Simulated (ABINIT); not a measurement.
**BP (P6_3mc): G0W0 in ABINIT against the bands in the screening**

Aim: move the bands in the screening of a G0W0 run on BP (P6_3mc) over a wide range.

Main program and level: ABINIT 10.8.3; LDA and many-body steps on it, plane waves.

## (1) The starting structure

It takes space group P6_3mc (No. 186, hexagonal). Conventional cell: a = 3.188 Å, b = 3.188 Å, c = 5.290 Å, α = 90.00°, β = 90.00°, γ = 120.00°. Nearest to B lie 4 P at 1.96 to 1.98 Å. P has 4 B at 1.96 to 1.98 Å nearest. Farther neighbours are not listed.

The cell and positions are those that the Materials Project relaxed with its own functionals (PBE, PBE+U or r2SCAN), kept fixed. This is not the form that BP usually takes at ambient conditions.

## (2) Screening, 3×3×2 mesh, 16 bands, screening to 106.1 eV

This step: ABINIT 10.8.3; RPA screening on LDA, plane waves, norm-conserving pseudopotentials.

The RPA dielectric matrix is built and inverted for each q.

Contents of run.abi:

```
acell 3*1.0 Angstrom
rprim 
  3.188315636131 0.000000000018 0.000000000000
  -1.594157818081 2.761162336164 0.000000000000
  0.000000000000 0.000000000000 5.290073530000
ntypat 2
znucl 5 15
natom 4
typat 1 1 2 2
xred 
  0.666666666667 0.333333333333 0.500407340000
  0.333333333333 0.666666666667 0.000407340000
  0.666666666667 0.333333333333 0.874592660000
  0.333333333333 0.666666666667 0.374592660000
pp_dirpath "pseudos"
pseudos "B.upf, P.upf"
ecut 34
ngkpt 3 3 2
nshiftk 1
shiftk 0 0 0
kptopt 1
chksymbreak 0
istwfk *1
occopt 1
irdwfk 1
optdriver 3
nband 16
ecuteps 3.9
inclvkb 2
awtr 1
symchi 1
indata_prefix "in"
outdata_prefix "out"
tmpdata_prefix "tmp"
```

Started as:

```bash
$ OMP_NUM_THREADS=1 mpirun -n 4 abinit run.abi > log
```

The program printed:

```text
.Version 10.8.3 of ABINIT. v10.8.2 released Aug 2026.

 Symmetries : space group P6_3 m c (#186); Bravais hP (primitive hexag.)
[... echo of the input left out ...]
== DATASET  1 ==================================================================
-   mpi_nproc: 4, omp_nthreads: 1 (-1 if OMP is not activated)

--- !DatasetInfo
iteration_state: {dtset: 1, }
dimensions: {natom: 4, nkpt: 6, mband: 16, nsppol: 1, nspinor: 1, nspden: 1, mpw: 2994, }
cutoff_energies: {ecut:  34.0, pawecutdg:  -1.0, }
electrons: {nelect:   1.60000000E+01, charge:   0.00000000E+00, occopt:   1.00000000E+00, tsmear:   1.00000000E-02, }

 SCREENING: Calculation of the susceptibility and dielectric matrices

 Based on a program developped by R.W. Godby, V. Olevano, G. Onida, and L. Reining.
 Incorporated in ABINIT by V. Olevano, G.-M. Rignanese, and M. Torrent.
.Using double precision arithmetic ; gwpc =  8

[... cell and pseudopotentials left out ...]
--------------------------------------------------------------------------------

 ==== K-mesh for the wavefunctions ====
 Number of points in the irreducible wedge :     6
[... list of points left out ...]
 Together with 12 symmetry operations and time-reversal symmetry
 yields    18 points in the full Brillouin Zone.

 ==== Q-mesh for the screening function ====
 Number of points in the irreducible wedge :     6
[... list of points left out ...]
 Together with 12 symmetry operations and time-reversal symmetry
 yields    18 points in the full Brillouin Zone.

 setmesh: FFT mesh size selected  =    20x   20x   36
          total number of points  =        14400

 vcoul_init : cutoff-mode = AUXILIARY_FUNCTION
 q-points for optical limit:   1
     1)      0.000010    0.000020    0.000030

- screening: taking advantage of time-reversal symmetry
- Maximum band index for partially occupied states nbvw = 8
- Remaining bands to be divided among processors   nbcw = 8
- Number of bands treated by each node ~2

 Number of electrons calculated from density =   16.0000; Expected =   16.0000
 average of density, n =  0.050911
 r_s =    1.6738
 omega_plasma =   21.7651 [eV]

 calculating chi0 at frequencies [eV] :
  1    0.000000E+00    0.000000E+00
  2    0.000000E+00    2.176506E+01

--------------------------------------------------------------------------------
  q-point number  1        q = ( 0.000000, 0.000000, 0.000000) [r.l.u.]
--------------------------------------------------------------------------------
[... chi0 elements left out ...]
 For q-point:  0.000010 0.000020 0.000030
  dielectric constant =  12.7683
  dielectric constant without local fields =  14.0861

  Average fulfillment of the sum rule on Im[epsilon] for q-point    1 :     25.82  [%]
[... wings left out ...]
  q-point number  2        q = ( 0.333333, 0.000000, 0.000000) [r.l.u.]
--------------------------------------------------------------------------------
[... chi0 elements left out ...]
  Average fulfillment of the sum rule on Im[epsilon] for q-point    2 :     35.39  [%]

 [... 4 further q-points ...]
```

Wall time 2.4 s (4 MPI ranks of Arm Neoverse V2, shared host); peak memory 0.09 GiB.

Numbers from this step:

- ε∞ with local fields, on this mesh, along the program's q direction: 12.77
- the same without local fields: 14.09
- plasma frequency: 21.77 eV
- plane waves in the screening matrix: 123

Local fields lower ε∞ by 9 %. On a Γ-centred mesh this coarse the value itself is usually too large, while a short band sum pulls it down.

## (3) 16 bands

The self-energy is evaluated for the states that the input lists, and the levels follow from it, in one-shot runs by the linearised quasiparticle equation.

This step: G0W0 on LDA, plane waves, norm-conserving pseudopotentials.

Changes to run.abi since step 2:

```diff
@@ -25,8 +25,17 @@
 irdwfk 1
-optdriver 3
-nband 16
+optdriver 4
+nband 34
+gwcalctyp 0
+ecutsigx 34
+symsigma 1
+nkptgw 2
+kptgw 
+  0.0000000000 0.0000000000 0.0000000000
+  0.3333333333 0.3333333333 0.0000000000
+bdgw 
+  7 10
+  6 11
 ecuteps 3.9
-inclvkb 2
-awtr 1
-symchi 1
+irdscr 1
+ppmodel 1
 indata_prefix "in"
```

The program printed:

```text
.Version 10.8.3 of ABINIT. v10.8.2 released Aug 2026.

 Symmetries : space group P6_3 m c (#186); Bravais hP (primitive hexag.)
[... echo of the input left out ...]
== DATASET  1 ==================================================================
-   mpi_nproc: 4, omp_nthreads: 1 (-1 if OMP is not activated)

--- !DatasetInfo
iteration_state: {dtset: 1, }
dimensions: {natom: 4, nkpt: 6, mband: 34, nsppol: 1, nspinor: 1, nspden: 1, mpw: 2994, }
cutoff_energies: {ecut:  34.0, pawecutdg:  -1.0, }
electrons: {nelect:   1.60000000E+01, charge:   0.00000000E+00, occopt:   1.00000000E+00, tsmear:   1.00000000E-02, }

 SIGMA: Calculation of the GW corrections

 Based on a program developped by R.W. Godby, V. Olevano, G. Onida, and L. Reining.
 Incorporated in ABINIT by V. Olevano, G.-M. Rignanese, and M. Torrent.
.Using double precision arithmetic ; gwpc =  8

[... cell and pseudopotentials left out ...]
--------------------------------------------------------------------------------

 ==== K-mesh for the wavefunctions ====
 Number of points in the irreducible wedge :     6
[... list of points left out ...]
 Together with 12 symmetry operations and time-reversal symmetry
 yields    18 points in the full Brillouin Zone.

 ==== Q-mesh for screening function ====
 Number of points in the irreducible wedge :     6
[... list of points left out ...]
 Together with 12 symmetry operations and time-reversal symmetry
 yields    18 points in the full Brillouin Zone.

 vcoul_init : cutoff-mode = AUXILIARY_FUNCTION
 q-points for optical limit:   1
     1)      0.000010    0.000020    0.000030
 setmesh: FFT mesh size selected  =    27x   27x   54
          total number of points  =        39366

 Number of electrons calculated from density =   16.0000; Expected =   16.0000
 average of density, n =  0.050911
 r_s =    1.6738
 omega_plasma =   21.7651 [eV]

 === KS Band Gaps ===
  >>>> For spin  1
   Minimum direct gap =   2.7295 [eV], located at k-point      :   0.0000  0.0000  0.0000
   Fundamental gap    =   0.9250 [eV], Top of valence bands at :   0.0000  0.0000  0.0000
                                       Bottom of conduction at :   0.3333  0.3333  0.0000
 SIGMA fundamental parameters:
 PLASMON POLE MODEL  1
 number of plane-waves for SigmaX                 2973
 number of plane-waves for SigmaC and W            123
 number of plane-waves for wavefunctions          2973
 number of bands                                    34
 number of independent spin polarizations            1
 number of spinorial components                      1
 number of k-points in IBZ                           6
 number of q-points in IBZ                           6
 number of symmetry operations                      12
 number of k-points in BZ                           18
 number of q-points in BZ                           18
 number of frequencies for dSigma/dE                 9
 frequency step for dSigma/dE [eV]                0.25
 number of omega for Sigma on real axis              0
 max omega for Sigma on real axis  [eV]           0.00
 zcut for avoiding poles [eV]                     0.10

 EPSILON^-1 parameters (SCR file):
 dimension of the eps^-1 matrix on file            123
 dimension of the eps^-1 matrix used               123
 number of plane-waves for wavefunctions          2973
 number of bands                                    16
 number of q-points in IBZ                           6
 number of frequencies                               2
 number of real frequencies                          1
 number of imag frequencies                          1

 matrix elements of self-energy operator (all in [eV])

 Perturbative Calculation

--- !SelfEnergy_ee
iteration_state: {dtset: 1, }
kpoint     : [   0.000,    0.000,    0.000, ]
spin       : 1
KS_gap     :    2.730
QP_gap     :    3.740
Delta_QP_KS:    1.011
data: !SigmaeeData |
     Band     E0 <VxcDFT>   SigX SigC(E0)      Z dSigC/dE  Sig(E)    E-E0       E
        7   7.603 -13.385 -15.355   2.397   0.802  -0.248 -13.042   0.342   7.945
        8   7.603 -13.385 -15.355   2.397   0.802  -0.248 -13.042   0.342   7.945
        9  10.332 -11.841  -6.800  -3.357   0.804  -0.244 -10.487   1.353  11.686
       10  10.332 -11.841  -6.800  -3.357   0.804  -0.244 -10.487   1.353  11.686

--- !SelfEnergy_ee
iteration_state: {dtset: 1, }
kpoint     : [   0.333,    0.333,    0.000, ]
spin       : 1
KS_gap     :    5.738
QP_gap     :    6.865
Delta_QP_KS:    1.127
data: !SigmaeeData |
     Band     E0 <VxcDFT>   SigX SigC(E0)      Z dSigC/dE  Sig(E)    E-E0       E
        6   2.580 -12.132 -15.354   3.398   0.771  -0.297 -11.997   0.136   2.716
        7   2.580 -12.132 -15.354   3.398   0.771  -0.297 -11.997   0.136   2.716
        8   2.790 -12.129 -15.324   3.301   0.775  -0.290 -12.047   0.082   2.871
        9   8.528 -10.277  -5.701  -3.103   0.821  -0.218  -9.068   1.209   9.737
       10  14.875 -12.471  -5.829  -4.538   0.769  -0.301 -10.854   1.617  16.493
       11  14.875 -12.471  -5.829  -4.538   0.769  -0.301 -10.854   1.617  16.493

== END DATASET(S) ==============================================================
================================================================================

 -outvars: echo values of variables after computation  --------
           etotal      0.0000000000E+00
            nband          34
             nkpt           6
          spgroup         186
 [... the other variables as echoed above ...]

 Calculation completed.
```

The job ended after 2.6 s (4 MPI ranks; peak memory 0.09 GiB; 9.6 s of CPU time).

Numbers from this step:

| Quantity | Value |
| --- | --- |
| G0W0 gap on the points computed | 1.792 eV |
| starting gap on the mesh | 0.9250 eV |
| k of the valence top | 0, 0, 0 |
| k of the conduction bottom | 0.3333, 0.3333, 0 |
| Z at the valence top | 0.802 |
| Z at the conduction bottom | 0.821 |
| least direct G0W0 gap on the computed points | 3.741 eV |

The gap on the mesh goes from 0.92 eV to 1.79 eV, a correction of +0.87 eV.

## (4) Screening, 3×3×2 mesh, 34 bands, screening to 106.1 eV

This step: RPA screening on LDA, plane waves, norm-conserving pseudopotentials.

Changes to run.abi since step 3:

```diff
@@ -25,17 +25,8 @@
 irdwfk 1
-optdriver 4
+optdriver 3
 nband 34
-gwcalctyp 0
-ecutsigx 34
-symsigma 1
-nkptgw 2
-kptgw 
-  0.0000000000 0.0000000000 0.0000000000
-  0.3333333333 0.3333333333 0.0000000000
-bdgw 
-  7 10
-  6 11
 ecuteps 3.9
-irdscr 1
-ppmodel 1
+inclvkb 2
+awtr 1
+symchi 1
 indata_prefix "in"
```

The program printed:

```text
.Version 10.8.3 of ABINIT. v10.8.2 released Aug 2026.

 Symmetries : space group P6_3 m c (#186); Bravais hP (primitive hexag.)
[... echo of the input left out ...]
== DATASET  1 ==================================================================
-   mpi_nproc: 4, omp_nthreads: 1 (-1 if OMP is not activated)

--- !DatasetInfo
iteration_state: {dtset: 1, }
dimensions: {natom: 4, nkpt: 6, mband: 34, nsppol: 1, nspinor: 1, nspden: 1, mpw: 2994, }
cutoff_energies: {ecut:  34.0, pawecutdg:  -1.0, }
electrons: {nelect:   1.60000000E+01, charge:   0.00000000E+00, occopt:   1.00000000E+00, tsmear:   1.00000000E-02, }

 SCREENING: Calculation of the susceptibility and dielectric matrices

 Based on a program developped by R.W. Godby, V. Olevano, G. Onida, and L. Reining.
 Incorporated in ABINIT by V. Olevano, G.-M. Rignanese, and M. Torrent.
.Using double precision arithmetic ; gwpc =  8

[... cell and pseudopotentials left out ...]
--------------------------------------------------------------------------------

 ==== K-mesh for the wavefunctions ====
 Number of points in the irreducible wedge :     6
[... list of points left out ...]
 Together with 12 symmetry operations and time-reversal symmetry
 yields    18 points in the full Brillouin Zone.

 ==== Q-mesh for the screening function ====
 Number of points in the irreducible wedge :     6
[... list of points left out ...]
 Together with 12 symmetry operations and time-reversal symmetry
 yields    18 points in the full Brillouin Zone.

 setmesh: FFT mesh size selected  =    20x   20x   36
          total number of points  =        14400

 vcoul_init : cutoff-mode = AUXILIARY_FUNCTION
 q-points for optical limit:   1
     1)      0.000010    0.000020    0.000030

- screening: taking advantage of time-reversal symmetry
- Maximum band index for partially occupied states nbvw = 8
- Remaining bands to be divided among processors   nbcw = 26
- Number of bands treated by each node ~6

 Number of electrons calculated from density =   16.0000; Expected =   16.0000
 average of density, n =  0.050911
 r_s =    1.6738
 omega_plasma =   21.7651 [eV]

 calculating chi0 at frequencies [eV] :
  1    0.000000E+00    0.000000E+00
  2    0.000000E+00    2.176506E+01

--------------------------------------------------------------------------------
  q-point number  1        q = ( 0.000000, 0.000000, 0.000000) [r.l.u.]
--------------------------------------------------------------------------------
[... chi0 elements left out ...]
 For q-point:  0.000010 0.000020 0.000030
  dielectric constant =  12.8906
  dielectric constant without local fields =  14.2754

  Average fulfillment of the sum rule on Im[epsilon] for q-point    1 :     52.56  [%]
[... wings left out ...]
  q-point number  2        q = ( 0.333333, 0.000000, 0.000000) [r.l.u.]
--------------------------------------------------------------------------------
[... chi0 elements left out ...]
  Average fulfillment of the sum rule on Im[epsilon] for q-point    2 :     64.01  [%]

 [... 4 further q-points ...]
```

Wall time 3.2 s (4 MPI ranks); peak memory 0.36 GiB.

This step gave:

```yaml
eps_infinity_with_local_fields_on_this_mesh_along_the_program_s_q_direction: 12.89
the_same_without_local_fields: 14.28
plasma_frequency: 21.77 eV
plane_waves_in_the_screening_matrix: 123
```

(Continued in part 2 of 2.)

[Paths, hosts, dates, memory and timing lines, banners, echoed tables and standing remarks are left out of the program output.]

[Logs are printed without paths, hosts, clocks, repeated set-up lines and the standing remarks that a program may print on its own settings, such as how far it seeks lower states.]

[Runs of the session that timed out or met a known fault of the program may be left out.]

[Hosts, paths, dates, database ids (printed as entryN), source tags and the programs' standing remarks are cut or masked in the printed files.]

[G0W0 gaps are taken among the corrected bands and points alone; a level outside them can change the order at an edge.]

[Where the unnamed code stands beside ABINIT at settings called matched, ABINIT's density can come from a denser mesh and the files from another edition; pairs whose starting gaps differed by over 0.03 eV were left out, so agreement reads better than it is.]
